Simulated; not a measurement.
# Te2Pt: what the settings do to the optical spectrum

How far do the settings move the optical read-outs of Te2Pt?

Method: DFT, PBE, plane-wave PAW, default files, scalar-relativistic, independent-particle optical response without local fields.

### Step 1. Set-up

The cell holds 3 atoms: 1 Pt and 2 Te. Its edges and angles: a = 4.010 Å, b = 4.010 Å, c = 29.001 Å, α = 90.0°, β = 90.0°, γ = 120.0°. It derives from Te2Pt. One layer cut from layered Te2Pt. Vacuum lies along c. The height across the vacuum is the one that the program set for its solve, not the one typed.

### Step 2. Relaxation

Spectra hang on bond lengths, so the cell is first brought to its minimum.

This step: DFT, PBE, plane-wave PAW, default files, scalar-relativistic, relaxation.

The input, input.yaml:

```yaml
crystal:
  lattice:
    - [4.01, 0.0, 0.0]
    - [-2.005, 3.47276187, 0.0]
    - [0.0, 0.0, 18.6005]
  atoms:
    - { symbol: Pt, position: [0.33333333, 0.66666667, 0.5] }
    - { symbol: Te, position: [0.0, 0.0, 0.56990403] }
    - { symbol: Te, position: [0.66666667, 0.33333333, 0.43009597] }
  periodic: [true, true, false]
kpoints:
  mp_grid: { grid: [8, 8, 1] }
scf:
  occupations: { method: fermi_dirac, width: 0.05 }
hamiltonian:
  xc: pbe
  pseudopotentials: { kind: paw }
output:
  forces: true
  stress: true
relax:
  f_tol: 0.02
  max_steps: 50
  cell: {}
```

Launch:

```sh
> dft run input.yaml --threads 4 --pin off --max-ram 8192MiB --backend cpu --events-out ev --progress --plain --runs-dir out
```

Numbers of over 12 decimals in the logs are rounded to 6 here.

Log:

```text
[...]
F+E_penalty+E_count = -26484.02054678 eV   max|allowed force component| = 6.496e-3 eV/Å   (the final SCF, on the basis selected at the relaxed cell)
  cell:  # Å, volume = 406.5888 Å³
    - [4.023518, 0, 0]
    - [-2.011759, 3.484468, 0]
    - [0, 0, 29.00099964006]
  atoms:
    - { symbol: Pt, position: [0.333333, 0.666667, 0.320687] }
    - { symbol: Te, position: [4.809162003711655e-19, 9.618324007423307e-19, 0.368634] }
    - { symbol: Te, position: [0.666667, 0.333333, 0.272740] }
[key lines of the parts left out:]
SCF converged after 7 iterations
Free energy (F): -26484.020547 eV
Fermi energy:    -4.412604 eV
P = ½ c Tr σ = -0.0332 N/m
```

It took 10 s on 4 threads of Intel Xeon 6975P-C (Granite Rapids), shared host; peak memory 0.78 GiB; 29 s of CPU time.

With the open boundary the program solves in a cell lengthened to 29.0 Å along the normal; volumes below are of that cell.

Relaxation path:

```csv
step,energy less that of the first step (eV),largest force component (eV/Å),volume (Å³)
1,0.0000,1.1150,403.86
2,0.0092,1.0096,407.88
3,-0.1047,0.0684,406.91
4,-0.1052,0.0064,406.59
5*,-0.1053,0.0065,406.59
```

Relaxation steps marked * repeat the geometry before them on a plane-wave basis chosen anew for their cell, so energy and pressure can jump there. Relaxation step 2 was tried and not accepted.

The run keeps the 12 symmetry operations that it works with, so distortions that break them were not tested.

```csv
cell as run,before,after,change
a (Å),4.010,4.024,+0.3 %
b (Å),4.010,4.024,+0.3 %
```

The atoms that moved most (Å, along periodic axes as changes of fractional coordinates times the final cell, across vacuum about the mean position):

```csv
atom,dx,dy,dz,length
Te2,0.000,0.000,0.090,0.090
Te3,0.000,0.000,-0.090,0.090
```

The relaxed structure:

```xyz
3
Lattice="4.0235 0.0000 0.0000 -2.0118 3.4845 0.0000 0.0000 0.0000 29.0010" Properties=species:S:1:pos:R:3
Pt    0.0000    2.3230    9.3003
Te    0.0000    0.0000   10.6908
Te    2.0118    1.1615    7.9097
```

The relaxation ends with a largest force component of 0.0065 eV/Å.

### Step 3. Spectrum

The spectrum is a sum over vertical transitions between filled and empty bands at the fixed density, so many empty bands are needed.

This step: DFT, PBE, plane-wave PAW, default files, scalar-relativistic, independent-particle optical response without local fields.

The input, input.yaml:

```yaml
crystal:
  lattice:
    - [4.0235176346, 0.0, 0.0]
    - [-2.0117588173, 3.4844684842, 0.0]
    - [0.0, 0.0, 17.78]
  atoms:
    - { symbol: Pt, position: [0.3333333333, 0.6666666667, 0.5] }
    - { symbol: Te, position: [0.0, 0.0, 0.578206291] }
    - { symbol: Te, position: [0.6666666667, 0.3333333333, 0.421793709] }
kpoints:
  mp_grid: { grid: [8, 8, 1] }
scf:
  occupations: { method: fixed }
hamiltonian:
  xc: pbe
  pseudopotentials: { kind: paw }
output:
  optics:
    e_range: [0, 10]
    de: 0.05
    sigma: 0.1
    nscf_kmesh: { grid: [15, 15, 1] }
    bands: { spectra_wanted_up_to: 10 }
```

Log:

```text
[...]
Crystal: 3 atoms, lattice volume = 249.272 Å³
Basis set: ecut = 420 eV, 4895 PW (Γ)
Bands: 30, of which v1, the nominal top of the filled ones, is band 25 counted from 1 (24 counted from 0)
[...]
k-points: 10 of 64
[...]
SCF 1 converged in 10 iterations: F = -26484.020564 eV  dr2 = 6.43e-13
[...]
SCF converged after 10 iterations
Free energy (F): -26484.020564 eV
[...]
Fermi energy:    0.541232 eV
[...]
(head of the table of spectra)
# eps_inf(xx yy zz) = 9.946079 9.946079 4.167093
# eps_inf_bands = all
# eps_inf_summed_bands(xx yy zz) = 9.864065 9.864065 4.081386
# eps_inf_completed(xx yy zz) = 9.946079 9.946079 4.167093
# k_sum = mesh_cells
# eps2_relative_error = 0.0014
# eps_inf_relative_error = 0.0038
# f_sum_n_eff(xx yy zz) = 21.642492 21.642492 21.257535 of n_electrons = 50.000000
# f_sum_n_eff_momentum_only(xx yy zz) = 15.277607 15.277607 15.003734
# n_bands = 55
# n_bands_set_by = photon_energy
# valid_up_to_ev = 14.597955
# evaluated_top_ev = 115.750000
# all_electron_strengths = true
# band_completion = completed
# lanczos_steps = 10
# wanted_up_to_ev = 10.000000
# change_inside_cells = 0.0009 (estimated)
```

It took 20 s on 4 threads; peak memory 1.2 GiB; 70 s of CPU time.

This step gave:

| Quantity | Value |
| --- | --- |
| static polarisability along x | 12.66 Å |
| onset (0.5 % absorbance, or the direct gap if higher) | 1.040 eV |
| strongest absorbance peak | 5.177 eV |
| peak absorbance | 20.48 % |
| least direct gap on the mesh | 1.040 eV |
| bands summed | 55 |
| spectra valid up to | 14.60 eV |
| program's estimate of the k-sum error in Im epsilon | 0.14 % |
| electrons in the f-sum | 21.64 |

The absorbance of the free sheet, E ∥ x or y has structure finer than the step of the table below, so its rows give means over 0.25 eV, whole bins alone (the curve runs from 0 to 10 eV). Peaks (eV: height): 1.400: 18.6, 2.300: 13.7, 3.450: 12.6, 4.700: 17.2, 5.200: 20.4.

Absorbance of the free sheet, E ∥ x or y against photon energy; means over each step:

```csv
photon energy (eV),"absorbance of the free sheet, E ∥ x or y (%)"
0.50,0
0.75,0.0270
1.00,4.43
1.25,14.6
1.50,16.1
1.75,12.6
2.00,10.5
2.25,12.5
2.50,12.1
2.75,11.2
3.00,8.11
3.25,9.50
3.50,10.3
3.75,5.52
4.00,4.93
4.25,5.35
4.50,10.4
4.75,15.7
5.00,16.3
5.25,18.8
5.50,14.9
5.75,12.8
6.00,12.1
6.25,8.71
6.50,6.66
6.75,5.46
7.00,6.17
7.25,5.22
7.50,4.86
7.75,4.61
8.00,5.49
8.25,6.76
8.50,7.85
8.75,8.34
9.00,7.79
9.25,7.94
9.50,9.04
9.75,9.90
```

### Step 4. Biaxial strain, x -4.0 %, y -4.0 %

Deforming the cell changes overlaps and with them gaps and oscillator strengths.

input.yaml, as its differences from that of step 3:

```diff
@@ -2,4 +2,4 @@
   lattice:
-    - [4.0235176346, 0.0, 0.0]
-    - [-2.0117588173, 3.4844684842, 0.0]
+    - [3.8625769292, 0.0, 0.0]
+    - [-1.9312884646, 3.3450897448, 0.0]
     - [0.0, 0.0, 17.78]
```

Log:

```text
[...]
Crystal: 3 atoms, lattice volume = 229.729 Å³
Basis set: ecut = 420 eV, 4535 PW (Γ)
Bands: 30, of which v1, the nominal top of the filled ones, is band 25 counted from 1 (24 counted from 0)
[...]
k-points: 10 of 64
[...]
SCF 1 converged in 10 iterations: F = -26483.811016 eV  dr2 = 1.59e-12
[...]
SCF converged after 10 iterations
Free energy (F): -26483.811016 eV
[...]
Fermi energy:    1.281670 eV
[...]
(head of the table of spectra)
# eps_inf(xx yy zz) = 9.186096 9.186096 4.193487
# eps_inf_bands = all
# eps_inf_summed_bands(xx yy zz) = 9.101952 9.101952 4.104913
# eps_inf_completed(xx yy zz) = 9.186096 9.186096 4.193487
# k_sum = mesh_cells
# eps2_relative_error = 0.0006
# eps_inf_relative_error = 0.0038
# f_sum_n_eff(xx yy zz) = 22.173118 22.173118 21.804483 of n_electrons = 50.000000
# f_sum_n_eff_momentum_only(xx yy zz) = 15.506332 15.506332 15.255005
# n_bands = 54
# n_bands_set_by = photon_energy
# valid_up_to_ev = 15.019006
# evaluated_top_ev = 116.000000
# all_electron_strengths = true
# band_completion = completed
# lanczos_steps = 10
# wanted_up_to_ev = 10.000000
# change_inside_cells = 0.0009 (estimated)
```

Run time: 18 s. Hardware: 4 threads; peak memory 1.1 GiB.

Read-outs, printed or worked out from the files:

```
static polarisability along x                         : 11.58 Å
onset (0.5 % absorbance, or the direct gap if higher) : 1.222 eV
strongest absorbance peak                             : 1.487 eV
peak absorbance                                       : 22.79 %
least direct gap on the mesh                          : 1.222 eV
bands summed                                          : 54
spectra valid up to                                   : 15.02 eV
program's estimate of the k-sum error in Im epsilon   : 0.06 %
electrons in the f-sum                                : 22.17
```

The atoms keep their fractional positions in the strained cell; they aren't relaxed.

The absorbance of the free sheet has structure finer than the step of the table below, so its rows give means over 0.25 eV, whole bins alone (the curve runs from 0 to 10 eV). Peaks (eV: height): base run 1.400: 18.6, 2.300: 13.7, 3.450: 12.6, 4.700: 17.2, 5.200: 20.4; biaxial strain, x -4.0 %, y -4.0 % 1.500: 22.7, 2.450: 14.1, 3.800: 12.7, 5.100: 19.0, 9.000: 10.2.

The runs together. Table of absorbance of the free sheet by photon energy; means over each step:

```csv
photon energy (eV),base run (%),"biaxial strain, x -4.0 %, y -4.0 % (%)"
0.50,0,0
0.75,0.0270,0
1.00,4.43,0.117
1.25,14.6,7.86
1.50,16.1,20.9
1.75,12.6,14.8
2.00,10.5,11.1
2.25,12.5,10.4
2.50,12.1,13.3
2.75,11.2,13.2
3.00,8.11,9.73
3.25,9.50,7.70
3.50,10.3,8.11
3.75,5.52,11.3
4.00,4.93,7.47
4.25,5.35,4.67
4.50,10.4,4.55
4.75,15.7,12.2
5.00,16.3,17.7
5.25,18.8,17.1
5.50,14.9,16.4
5.75,12.8,13.3
6.00,12.1,14.1
6.25,8.71,12.4
6.50,6.66,11.1
6.75,5.46,10.1
7.00,6.17,8.90
7.25,5.22,10.0
7.50,4.86,6.44
7.75,4.61,6.18
8.00,5.49,5.13
8.25,6.76,5.64
8.50,7.85,8.22
8.75,8.34,8.21
9.00,7.79,9.75
9.25,7.94,8.20
9.50,9.04,7.78
9.75,9.90,9.27
```

The static polarisability goes from 12.7 to 11.6 Å, the least direct gap goes from 1.04 to 1.22 eV, the onset goes from 1.04 to 1.22 eV and the strongest peak, at 5.18 eV before, now lies at 1.49 eV, at about the same cost.

### Step 5. Summary of results

| Property | Result |
| --- | --- |
| static polarisability along x | 12.7 Å |
| onset (0.5 % absorbance, or the direct gap if higher) | 1.04 eV |
| strongest absorbance peak | 5.18 eV |
| peak absorbance | 20.5 % |

What this shows: The static polarisability moves in “biaxial strain, x -4.0 %, y -4.0 %” (-8 %). Lines 0.1 eV wide carry a tail of absorption under the direct gap, past the threshold already at 0.91 eV. Excitons and phonon-assisted transitions are missing, and so are local fields; PBE gaps are as a rule too small, which pulls the onset down and the polarisability up. In the base run ε includes the program's bounded estimate of what the bands above those summed add. Spin-orbit coupling is left out although heavy atoms are present. In the base run the cell is 17.8 Å high, and the in-plane polarisability is (ε − 1) times that height over 4π; a run in another cell uses its own height.

[Logs are printed without paths, hosts, clocks, repeated set-up lines and the standing remarks that a program may print on its own settings, such as how far it seeks lower states.]

[Hosts, paths, dates, database ids (printed as entryN), source tags and the programs' standing remarks are cut or masked in the printed files.]
